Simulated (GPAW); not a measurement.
Consider RbCl (Pm-3m).

```xyz
2
Lattice="3.7400 0.0000 0.0000 0.0000 3.7400 0.0000 0.0000 0.0000 3.7400" Properties=species:S:1:pos:R:3 pbc="T T T"
Rb    0.0000    0.0000    0.0000
Cl    1.8700    1.8700    1.8700
```

Absorber: atom 2, with 8 Rb at 3.24 Å (cubic, site symmetry m-3m). Method: GPAW, LDA, full core hole (charged cell), 16-atom cell with 7.5 Å between holes, 3×3×3 k points, dipole transitions, Gaussian full width 0.9 eV up to 4 eV, rising linearly to 3.5 eV at 25 eV.

Question: Where do the maxima of the Cl K edge fall?

Main maxima up to 24 eV above the zero (height): 4.4 eV (2.48) and 18.7 eV (1.35). A K edge sees empty p states on the absorber. The total-energy difference plus the lowest empty eigenvalue puts the zero at 2827.29 eV. One term is added: -17.80 eV, since the hole is spin-paired here and a spin-polarised one costs that much less in the free atom (computed apart). The photon energy is then 2809.49 eV. The functional and the charged cell's background leave an error in such absolute values: in the free atom LDA prices this hole 9.7 eV below PBE (computed apart), and PBE is itself good to a few eV.

The Cl K spectrum (energy from the lowest empty level; intensity scaled to a mean of 1 over the first 20 eV):

| E (eV) | intensity |
| --- | --- |
| -2.0 | 0.00 |
| -1.0 | 0.00 |
| 0.0 | 0.01 |
| 1.0 | 0.36 |
| 2.0 | 1.53 |
| 3.0 | 1.81 |
| 4.0 | 2.26 |
| 5.0 | 1.85 |
| 6.0 | 0.80 |
| 7.0 | 0.41 |
| 8.0 | 0.27 |
| 9.0 | 0.42 |
| 10.0 | 0.68 |
| 11.0 | 0.69 |
| 12.0 | 0.75 |
| 13.0 | 0.76 |
| 14.0 | 0.86 |
| 15.0 | 1.01 |
| 16.0 | 1.03 |
| 17.0 | 1.09 |
| 18.0 | 1.28 |
| 19.0 | 1.33 |
| 20.0 | 1.12 |
| 21.0 | 0.89 |
| 22.0 | 0.80 |
| 23.0 | 0.80 |
| 24.0 | 0.87 |
| 25.0 | 1.00 |
| 26.0 | 1.09 |
| 27.0 | 1.06 |
| 28.0 | 0.96 |
| 29.0 | 0.88 |

The mesh is coarse (0.28 Å⁻¹ between points), so small maxima may be mesh ripples. Lifetime broadening is put in by hand, and intensities beyond about 20 eV depend on it and on the partial waves. The structure is a published determination, not relaxed.

Wall times of the underlying runs (GPAW, LDA, RbCl, cutoff 430 eV), all on 4 MPI ranks of Arm Neoverse V2, shared host:

| run | atoms | k-mesh | spectrum's k-mesh | empty bands | core hole | wall time |
| --- | --- | --- | --- | --- | --- | --- |
| SCF | 2 | 7×7×7 | – | – | – | 2.6 s |
| core-level spectrum | 16 | 3×3×3 | 3×3×3 | 251 | FCH | 3 min |

[Banner, clock and machine lines of the logs are left out without a mark of their own.]

[Logs are printed without paths, hosts, clocks, repeated set-up lines and the standing remarks that a program may print on its own settings, such as how far it seeks lower states.]

[Hosts, paths, dates, database ids (printed as entryN), source tags and the programs' standing remarks are cut or masked in the printed files.]

[Lists of maxima count a maximum above −3 eV only where it reaches 4 % of the highest in the window and stands out from its surroundings by 2 % of it (1.5 % where it reaches 55 %); shoulders and weaker maxima are passed over, and of the rest the first, up to two pre-edge ones and the few strongest are named.]
